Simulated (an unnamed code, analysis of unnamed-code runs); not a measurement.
# FePO4 (P3_121): a line between two Fe sites for an added electron, part 2 of 2

Question: does an added electron stay on the Fe atom where it is started in FePO4 (P3_121), and if so, how high is the barrier for a hop to another Fe site nearby? Model: a cell of 72 host atoms.

unnamed code; plane-wave PAW DFT, PBEsol+U; relaxation of all atoms of a supercell at fixed charge in a uniform background.

So far. Step 3 (The electron on the first site): The largest changes of the moments are -0.46 μB on Fe56, -0.08 μB on O72 and -0.08 μB on O32. The largest part sits on the chosen site. Step 4 (The electron on the second site): The largest changes of the moments are -0.46 μB on Fe19, -0.08 μB on O33 and -0.08 μB on O35. The largest part sits on the chosen site.

In doubt: warnings of the run leave room for a lower electronic state (unnamed code), so energies may not be the lowest and differences between runs may mislead.

### Step 5. Points on the line between the two structures

All atoms move on the straight line between the two relaxed structures, 3.50 amu^1/2 Å long in mass-weighted terms. Each point starts from the state of the point before, once from either end, so that both localised states can be followed; the midpoint is also started with the carrier shared.

File A.x0500/input.yaml:

```yaml
crystal:
  lattice:
    - [10.16589342, -6.0e-08, 0.0]
    - [-5.08294666, 8.80392198, 0.0]
    - [0.0, 0.0, 11.33378102]
  atoms:
    - { symbol: Fe, position: [0.268437, 0.271351, -0.001044], spin: 5.0 }
    - { symbol: Fe, position: [-0.001999, 0.226999, 0.668691], spin: 5.0 }
[... 16 atom lines left out ...]
    - { symbol: Fe, position: [0.274337, 0.771969, -0.002652], spin: 5.0 }
[... 4 atom lines left out ...]
    - { symbol: P, position: [0.225466, 0.497037, 0.830964] }
[... 5 atom lines left out ...]
    - { symbol: O, position: [0.204045, 0.629999, 0.868421] }
[... 1 atom line left out ...]
    - { symbol: O, position: [0.333509, 0.536544, 0.725513] }
[... 23 atom lines left out ...]
    - { symbol: Fe, position: [0.498593, 0.724382, 0.667859], spin: 4.0 }
[... 6 atom lines left out ...]
    - { symbol: O, position: [0.573473, 0.865737, 0.79775] }
[... 8 atom lines left out ...]
    - { symbol: O, position: [0.665727, 0.705537, 0.608099] }
total_charge: -1
basis:
  ecutwfc: 420
  xc_grid: 2
hamiltonian:
  xc: pbesol
  hubbard: { sites: [{ species: Fe, l: d, u_eff: 5.0 }] }
kpoints:
  mp_grid: { grid: [1, 1, 1] }
magnetization:
  spin_polarized: true
  initial_magnetization: 59
  spin_locking: { lock_magnetization: hard }
scf:
  occupations: { method: fermi_dirac, width: 0.01 }
  max_iter: 120
  lower_state_search: "off"
output:
  forces: true
  eigenvalues: true
  eigenstates: { localisation: true }
  write_density: true
  write_potential: true
  volumetric_format: npy
checkpoint:
  read: "../A.x0375.run"
  write: "../A.x0500.run"
  compress: false
  write_wavefunctions: true
  write_every: 100000
```

Run with:

```sh
$ dft run input.yaml --threads 8 --pin off --max-ram 17899MiB --backend cpu --events-out ev --progress --plain --runs-dir out
```

Wall time 3.3 min (8 threads of Arm Neoverse V2, shared host); peak memory 2.8 GiB.

States next to the filling edge at the first k-point, on the run's own zero (eigenstates.tsv). The participation number counts the atoms that a state is spread over, of 72; bands count from 0.

```csv
spin,band,energy (eV),occupation,participation,largest share on,share
down,235,2.642,1.00,19.6,O32,0.11
down,236,2.756,1.00,33.7,O50,0.05
down,237,2.779,1.00,34.7,O27,0.06
down,238,2.812,1.00,26.7,O33,0.08
down,239,2.874,1.00,17.5,O32,0.15
down,240,4.753,1.00,3.4,Fe56,0.40
down,241,4.867,0.00,3.7,Fe19,0.38
down,242,5.629,0.00,4.6,Fe38,0.34
down,243,5.642,0.00,6.5,Fe39,0.24
down,244,5.648,0.00,7.9,Fe37,0.21
down,245,5.658,0.00,8.7,Fe2,0.21
up,294,3.056,1.00,39.4,O45,0.05
up,295,3.095,1.00,36.1,O67,0.05
up,296,3.117,1.00,29.8,O28,0.08
up,297,3.135,1.00,26.9,O32,0.11
up,298,3.239,1.00,22.5,O30,0.11
up,299,3.290,1.00,15.8,O32,0.13
up,300,7.982,0.00,68.7,O44,0.02
up,301,9.761,0.00,59.5,Fe39,0.03
up,302,9.765,0.00,59.2,Fe38,0.03
up,303,10.243,0.00,45.1,Fe37,0.04
up,304,10.259,0.00,47.2,Fe3,0.05
```

Under PBEsol+U (5 eV) at the zone centre alone, the highest filled state is spin down, spread over 3 of 72 atoms, and the lowest empty one, 0.11 eV above it, is spin down, spread over 4 of 72 atoms.

Spin density in the ac plane at fractional y = 0.750, through the centre, with atoms of Fe and P and O within 0.45 Å of it.

Ten even steps from '_' (0.0 e/Å³) to '@' (6.7 e/Å³), each cell a mean:
```
____________..====..______________________--++::__________
__________________________________________________________
__________________________________________________________
__________________________________________________________
__________________________________________________________
__________________________________________________________
::..________________________....__________________________
@@++..____________________..++##::______________________--
++--______________________..----..______________________::
__________________________________________________________
__________________________________________________________
__________________________________________________________
__________________________________________________________
__________________________________________________________
__________________________________________________________
__________________________________________________________
__________________________________________________________
__________________________________________________________
__________________________________________________________
__________________________________________________________
__________________________________________________________
__________________________________________________________
______________....________________________....____________
____________::****..____________________..++%%==__________
```
Columns run along a (10.2 Å), rows up along c (11.3 Å). Atoms in or near the plane, at fractional coordinates: Fe at (0.27, 0.00), Fe at (0.00, 0.67), P at (0.27, 0.50), P at (0.00, 0.17), O at (0.13, 0.13), O at (0.43, 0.54), O at (0.46, 0.06), O at (0.16, 0.60), Fe at (0.77, 0.00), Fe at (0.50, 0.67), P at (0.77, 0.50), P at (0.50, 0.17), O at (0.64, 0.13), O at (0.93, 0.54) and more.

Valence density in the ac plane at fractional y = 0.750, through the centre, with atoms of Fe and P and O within 0.45 Å of it. It is the smooth field of the valence electrons, not physical close to the nuclei.

Ten steps, logarithmic in the rise over the least value, from '_' (0 e/Å³) to '@' (22 e/Å³), each cell a mean:
```
__________::**%%%%++::......__________..==##%%##--......__
__________..::====::..__________________..------..________
____________........______________________......__________
______________....________________________......__________
....________________________......______________________..
::....____________________..::::..______________________..
**++--..________________..--++**==..__________________::++
@@%%++::::::....________::**@@@@**--..::::..________..==%%
%%##==--==++==::..____..::++%%%%**----++++==::..__....--##
==--::--++**++--::..::----------::::--++**++--::::--------
..__..::--====--::--==++++==::..__..::--====--::--++**++--
..______..::--....--==++++--..______..::::::..::--==++++--
________..::::::::::::::::..__________..::::::::::::::::..
__________..------::..________________..::------....______
__________..::--::..____________________..::--::..________
____________......______________________........__________
::::..____________________..::::..____________________..::
--::..__________________..::----::..__________________..--
----::......____________..::----::::....____________..::--
..::----==--::__________..::....::--====--..________..::::
::::--++**++--..______..------::--==++**++::..____..::----
--::--==++==--::....::--++++==--::--==++==::......--++++++
::......::::==++++--::==****==::....::::--++**++--==++**++
..______..--**@@@@**----====::..______..++%%@@%%==--====--
```
Columns run along a (10.2 Å), rows up along c (11.3 Å). Atoms in or near the plane, at fractional coordinates: Fe at (0.27, 0.00), Fe at (0.00, 0.67), P at (0.27, 0.50), P at (0.00, 0.17), O at (0.13, 0.13), O at (0.43, 0.54), O at (0.46, 0.06), O at (0.16, 0.60), Fe at (0.77, 0.00), Fe at (0.50, 0.67), P at (0.77, 0.50), P at (0.50, 0.17), O at (0.64, 0.13), O at (0.93, 0.54) and more.

Electrostatic potential energy in the ac plane at fractional y = 0.750, through the centre, with atoms of Fe and P and O within 0.45 Å of it. With pseudopotentials it is smooth inside the atoms' cores, unlike the true potential.

Ten even steps from '_' (-54 eV) to '@' (11 eV), each cell a mean:
```
@@@@@@@@@@##--__..--##@@@@@@@@@@@@@@@@%%==..__::**%%@@@@@@
@@@@@@@@@@%%##++++##%%@@@@@@@@@@@@@@@@@@%%**++**%%@@@@@@@@
@@@@@@@@@@@@@@@@@@@@@@@@@@@@@@@@@@@@@@@@@@@@@@@@@@@@@@@@@@
@@@@@@@@@@@@@@@@@@@@@@@@@@@@@@@@@@@@@@@@@@@@@@@@@@@@@@@@@@
@@@@@@@@@@@@@@@@@@@@@@@@@@@@@@@@@@@@@@@@@@@@@@@@@@@@@@@@@@
%%%%%%@@@@@@@@@@@@@@@@@@@@%%%%%%%%@@@@@@@@@@@@@@@@@@@@@@%%
::--**%%@@@@@@@@@@@@@@@@%%**----++%%@@@@@@@@@@@@@@@@%%##==
____--##@@@@@@@@@@@@@@@@##--____::**%%@@@@@@@@@@@@@@%%++..
__..==##**==**@@@@@@@@@@##==....--####++==##@@@@@@@@%%**::
++**##%%==::==##%%@@@@%%####****##%%##==--++%%%%@@%%####**
@@@@@@@@##++==----****====##@@@@@@@@@@##++--::==##++--==%%
@@@@@@@@%%**..____::**==++%%@@@@@@@@@@%%==______==++==**%%
@@@@@@@@@@##::____--##%%@@@@@@@@@@@@@@%%++..__..**%%%%@@@@
@@@@@@@@@@%%##****##@@@@@@@@@@@@@@@@@@@@%%##**##%%@@@@@@@@
@@@@@@@@@@@@@@%%%%@@@@@@@@@@@@@@@@@@@@@@@@@@%%@@@@@@@@@@@@
@@@@@@@@@@@@@@@@@@@@@@@@@@@@@@@@@@@@@@@@@@@@@@@@@@@@@@@@@@
@@@@@@@@@@@@@@@@@@@@@@@@@@@@@@@@@@@@@@@@@@@@@@@@@@@@@@@@@@
##%%@@@@@@@@@@@@@@@@@@@@@@%%%%%%%%@@@@@@@@@@@@@@@@@@@@@@%%
--==##%%@@@@@@@@@@@@@@@@%%**==--++%%@@@@@@@@@@@@@@@@@@##++
____==####%%@@@@@@@@@@@@##::____..**####%%@@@@@@@@@@%%++__
__..==++--==%%@@@@@@@@@@##--____::++==--++@@@@@@@@@@%%**..
++**%%##++++%%%%%%@@@@%%++==++++##%%**++**%%%%%%@@%%++====
%%@@@@@@%%%%++--==**%%**----**%%@@@@@@%%**----==####----++
@@@@@@@@%%**::____--##%%####@@@@@@@@@@##--____..++%%####%%
```
Columns run along a (10.2 Å; values clipped at the 3rd and 97th percentile), rows up along c (11.3 Å). Atoms in or near the plane, at fractional coordinates: Fe at (0.27, 0.00), Fe at (0.00, 0.67), P at (0.27, 0.50), P at (0.00, 0.17), O at (0.13, 0.13), O at (0.43, 0.54), O at (0.46, 0.06), O at (0.16, 0.60), Fe at (0.77, 0.00), Fe at (0.50, 0.67), P at (0.77, 0.50), P at (0.50, 0.17), O at (0.64, 0.13), O at (0.93, 0.54) and more.

Free energies from the first end:

```csv
started from,fraction,energy (eV),moment change on Fe56 (μB),on Fe19 (μB)
first site,0,0.000,-0.46,-0.01
first site,0.125,0.022,-0.47,0.01
first site,0.25,0.085,-0.49,0.02
first site,0.375,0.189,-0.50,0.04
first site,0.5,0.228,-0.23,-0.20
first site,0.625,0.182,0.02,-0.48
second site,0.875,-0.010,0.00,-0.47
second site,0.75,0.052,0.02,-0.48
second site,0.625,0.154,0.03,-0.49
second site,0.5,0.228,-0.23,-0.20
second site,0.375,0.152,-0.49,0.03
shared,0.5,0.228,-0.23,-0.20
second site,1,0.000,-0.02,-0.46
```

### Step 6. What came out

| Item | Value |
| --- | --- |
| distance of the two sites without the carrier | 4.56 Å |

In words: A point on the line lies below the end that it belongs to, so more than one localised state is in play, the ends need not be the lowest, and the line gives no barrier. No run compares the localised electron with one spread in the band, so its binding is unknown. The magnetic order was assumed and need not be the ground state. The total moment is locked, so a carrier of the other spin direction was not tried. The program's search for lower electronic states was switched off in all runs, so that each state is followed; none is shown to be the lowest at its structure. No image-charge correction is applied; it nearly cancels along the line while the charge stays localised. Limits: sampling at the zone centre alone can move energies of charged and open-shell states by tenths of an eV or more in cells of this size; gap and trapping depend on the U chosen (Fe d 5.0 eV).

[Logs are printed without paths, hosts, clocks, repeated set-up lines and the standing remarks that a program may print on its own settings, such as how far it seeks lower states.]

[Hosts, paths, dates, database ids (printed as entryN), source tags and the programs' standing remarks are cut or masked in the printed files.]
